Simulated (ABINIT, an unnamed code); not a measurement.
# CaO (Fm-3m): G0W0 with ABINIT, start to end, part 3 of 3

Wanted: ground state, empty states, screening and self-energy for CaO (Fm-3m).

ABINIT 10.8.3.22 (patched build); PBE and many-body steps on it, plane waves. Known limits of the many-body steps: not at the basis limit; coarse k mesh.

So far. Step 4 (Empty states on the mesh, 4×4×4 mesh, 98 bands): On this mesh the gap is 3.662 eV. Step 5 (Screening, 4×4×4 mesh, 90 bands, screening to 217.7 eV): Local fields lower ε∞ by 9 %. On a Γ-centred mesh this coarse the value itself is usually too large, while a short band sum pulls it down.

## Step 6: Self-energy, 4×4×4 mesh, 90 bands, screening to 217.7 eV

The self-energy is evaluated for the states that the input lists, and the levels follow from it, in one-shot runs by the linearised quasiparticle equation.

This step: G0W0 on PBE, plane waves, norm-conserving pseudopotentials.

Contents of run.abi:

```
acell 3*1.0 Angstrom
rprim 
  -0.000000000000 2.403555696000 2.403555696000
  2.403555696000 -0.000000000000 2.403555696000
  2.403555696000 2.403555696000 -0.000000000000
ntypat 2
znucl 20 8
natom 2
typat 1 2
xred 
  0.000000000000 0.000000000000 0.000000000000
  0.500000000000 0.500000000000 0.500000000000
pp_dirpath "pseudos"
pseudos "Ca.upf, O.upf"
ecut 36
ngkpt 4 4 4
nshiftk 1
shiftk 0 0 0
kptopt 1
chksymbreak 0
istwfk *1
occopt 1
irdwfk 1
optdriver 4
nband 90
gwcalctyp 0
ecutsigx 36
symsigma 1
nkptgw 2
kptgw 
  0.0000000000 0.0000000000 0.0000000000
  0.5000000000 0.5000000000 0.0000000000
bdgw 
  6 12
  7 10
ecuteps 8
irdscr 1
ppmodel 1
indata_prefix "in"
outdata_prefix "out"
tmpdata_prefix "tmp"
```

On the command line:

```bash
$ abinit run.abi > log
```

Numbers of over 12 decimals in the logs are rounded to 6 here.

Log:

```text
.Version 10.8.3.22 of ABINIT. v10.8.2 released Aug 2026.

 Symmetries : space group Fm -3 m (#225); Bravais cF (face-center cubic)
[... echo of the input left out ...]
== DATASET  1 ==================================================================
-   mpi_nproc: 1, omp_nthreads: -1 (-1 if OMP is not activated)

--- !DatasetInfo
iteration_state: {dtset: 1, }
dimensions: {natom: 2, nkpt: 8, mband: 90, nsppol: 1, nspinor: 1, nspden: 1, mpw: 1964, }
cutoff_energies: {ecut:  36.0, pawecutdg:  -1.0, }
electrons: {nelect:   1.60000000E+01, charge:   0.00000000E+00, occopt:   1.00000000E+00, tsmear:   1.00000000E-02, }

 SIGMA: Calculation of the GW corrections

 Based on a program developped by R.W. Godby, V. Olevano, G. Onida, and L. Reining.
 Incorporated in ABINIT by V. Olevano, G.-M. Rignanese, and M. Torrent.
.Using double precision arithmetic ; gwpc =  8

[... cell and pseudopotentials left out ...]
--------------------------------------------------------------------------------

 ==== K-mesh for the wavefunctions ====
 Number of points in the irreducible wedge :     8
[... list of points left out ...]
 Together with 48 symmetry operations and time-reversal symmetry
 yields    64 points in the full Brillouin Zone.

 ==== Q-mesh for screening function ====
 Number of points in the irreducible wedge :     8
[... list of points left out ...]
 Together with 48 symmetry operations and time-reversal symmetry
 yields    64 points in the full Brillouin Zone.

 vcoul_init : cutoff-mode = AUXILIARY_FUNCTION
 q-points for optical limit:   1
     1)      0.000010    0.000020    0.000030
 setmesh: FFT mesh size selected  =    36x   36x   36
          total number of points  =        46656

 Number of electrons calculated from density =   16.0000; Expected =   16.0000
 average of density, n =  0.085375
 r_s =    1.4088
 omega_plasma =   28.1852 [eV]

 === KS Band Gaps ===
  >>>> For spin  1
   Minimum direct gap =   4.0354 [eV], located at k-point      :   0.5000  0.5000  0.0000
   Fundamental gap    =   3.6617 [eV], Top of valence bands at :   0.0000  0.0000  0.0000
                                       Bottom of conduction at :   0.5000  0.5000  0.0000
 SIGMA fundamental parameters:
 PLASMON POLE MODEL  1
 number of plane-waves for SigmaX                 1917
 number of plane-waves for SigmaC and W            181
 number of plane-waves for wavefunctions          1917
 number of bands                                    90
 number of independent spin polarizations            1
 number of spinorial components                      1
 number of k-points in IBZ                           8
 number of q-points in IBZ                           8
 number of symmetry operations                      48
 number of k-points in BZ                           64
 number of q-points in BZ                           64
 number of frequencies for dSigma/dE                 9
 frequency step for dSigma/dE [eV]                0.25
 number of omega for Sigma on real axis              0
 max omega for Sigma on real axis  [eV]           0.00
 zcut for avoiding poles [eV]                     0.10

 EPSILON^-1 parameters (SCR file):
 dimension of the eps^-1 matrix on file            181
 dimension of the eps^-1 matrix used               181
 number of plane-waves for wavefunctions          1917
 number of bands                                    90
 number of q-points in IBZ                           8
 number of frequencies                               2
 number of real frequencies                          1
 number of imag frequencies                          1

 matrix elements of self-energy operator (all in [eV])

 Perturbative Calculation

--- !SelfEnergy_ee
iteration_state: {dtset: 1, }
kpoint     : [   0.000,    0.000,    0.000, ]
spin       : 1
KS_gap     :    4.745
QP_gap     :    6.165
Delta_QP_KS:    1.420
data: !SigmaeeData |
     Band     E0 <VxcDFT>   SigX SigC(E0)      Z dSigC/dE  Sig(E)    E-E0       E
        6   5.095 -19.399 -24.614   4.174   0.782  -0.278 -20.214  -0.815   4.280
        7   5.095 -19.399 -24.614   4.174   0.782  -0.278 -20.214  -0.815   4.280
        8   5.095 -19.399 -24.614   4.174   0.782  -0.278 -20.214  -0.815   4.280
        9   9.840 -10.909  -6.359  -3.834   0.844  -0.184 -10.304   0.605  10.445
       10  11.332 -13.905  -6.986  -4.602   0.843  -0.186 -11.951   1.954  13.286
       11  11.332 -13.905  -6.986  -4.602   0.843  -0.186 -11.951   1.954  13.286
       12  11.332 -13.905  -6.986  -4.602   0.843  -0.186 -11.951   1.954  13.286

--- !SelfEnergy_ee
iteration_state: {dtset: 1, }
kpoint     : [   0.500,    0.500,    0.000, ]
spin       : 1
KS_gap     :    4.035
QP_gap     :    6.225
Delta_QP_KS:    2.189
data: !SigmaeeData |
     Band     E0 <VxcDFT>   SigX SigC(E0)      Z dSigC/dE  Sig(E)    E-E0       E
        7   4.721 -18.930 -24.281   4.166   0.782  -0.279 -19.857  -0.927   3.795
        8   4.721 -18.930 -24.281   4.166   0.782  -0.279 -19.857  -0.927   3.795
        9   8.757 -11.435  -5.853  -4.098   0.851  -0.176 -10.173   1.262  10.019
       10  13.145 -16.134  -8.827  -4.662   0.835  -0.198 -13.926   2.208  15.353

== END DATASET(S) ==============================================================
================================================================================

 -outvars: echo values of variables after computation  --------
           etotal      0.0000000000E+00
            nband          90
             nkpt           8
          spgroup         225
 [... the other variables as echoed above ...]

 Calculation completed.
```

Hardware: 1 MPI rank of Arm Neoverse V1, shared host.

This step gave:

```
G0W0 gap on the points computed              : 5.739 eV
starting gap on the mesh                     : 3.662 eV
k of the valence top                         : 0, 0, 0
k of the conduction bottom                   : 0.5, 0.5, 0
Z at the valence top                         : 0.782
Z at the conduction bottom                   : 0.851
least direct G0W0 gap on the computed points : 6.165 eV
```

The gap on the mesh goes from 3.66 eV to 5.74 eV, a correction of +2.08 eV.

Limits: finite bands, cutoff and mesh; coarse k mesh. v1 is the top filled band, c1 the lowest empty one. Levels before and after the correction, in eV, zero at the valence-band top of each column:

```csv
,conduction bottom,valence top
Kohn-Sham,3.66,0.00
G0W0,5.74,0.00
```

```csv
,level,energy (eV)
Kohn-Sham,Γ v3-v1,0.000
Kohn-Sham,Γ c1,4.745
Kohn-Sham,Γ c2-c4,6.237
Kohn-Sham,(0.5 0.5 0) v2-v1,-0.374
Kohn-Sham,(0.5 0.5 0) c1,3.662
Kohn-Sham,(0.5 0.5 0) c2,8.050
G0W0,Γ v3-v1,0.000
G0W0,Γ c1,6.165
G0W0,Γ c2-c4,9.006
G0W0,(0.5 0.5 0) v2-v1,-0.485
G0W0,(0.5 0.5 0) c1,5.739
G0W0,(0.5 0.5 0) c2,11.073
```

## Step 8: Outcome

* PBE gap: 3.66 eV, indirect
* G0W0 gap on the mesh: 5.74 eV
* GW settings: 4×4×4 mesh, 90 bands, screening to 217.7 eV, Godby-Needs plasmon pole
* known limits: not at the basis limit; coarse k mesh

In words: G0W0 moves the gap on the mesh from 3.66 eV to 5.74 eV (+2.08 eV), with Z of 0.78 and 0.85 at the edges. Local fields lower the RPA ε∞ on this mesh from 4.04 to 3.68; a Γ-centred mesh this coarse tends to raise both, most where the direct gap is narrow, while a short band sum lowers them. Only 2 of the mesh's irreducible points were corrected, so a valley elsewhere could overtake. Bands and cutoff are finite, so the gap is not at the basis limit. The miss can reach some tenths of an eV and take either sign; the mesh is an error of its own. In the G0W0 run levels were corrected at 2 k points alone, so a gap called «on the mesh» is the least over those, and an edge elsewhere would be missed. The 4×4×4 mesh is coarse for this cell, which bears on the long-range parts of exchange and screening.

[Paths, hosts, dates, memory and timing lines, banners, echoed tables and standing remarks are left out of the program output.]

[Logs are printed without paths, hosts, clocks, repeated set-up lines and the standing remarks that a program may print on its own settings, such as how far it seeks lower states.]

[Runs of the session that timed out or met a known fault of the program may be left out.]

[Hosts, paths, dates, database ids (printed as entryN), source tags and the programs' standing remarks are cut or masked in the printed files.]

[G0W0 gaps are taken among the corrected bands and points alone; a level outside them can change the order at an edge.]

[Where the unnamed code stands beside ABINIT at settings called matched, ABINIT's density can come from a denser mesh and the files from another edition; pairs whose starting gaps differed by over 0.03 eV were left out, so agreement reads better than it is.]
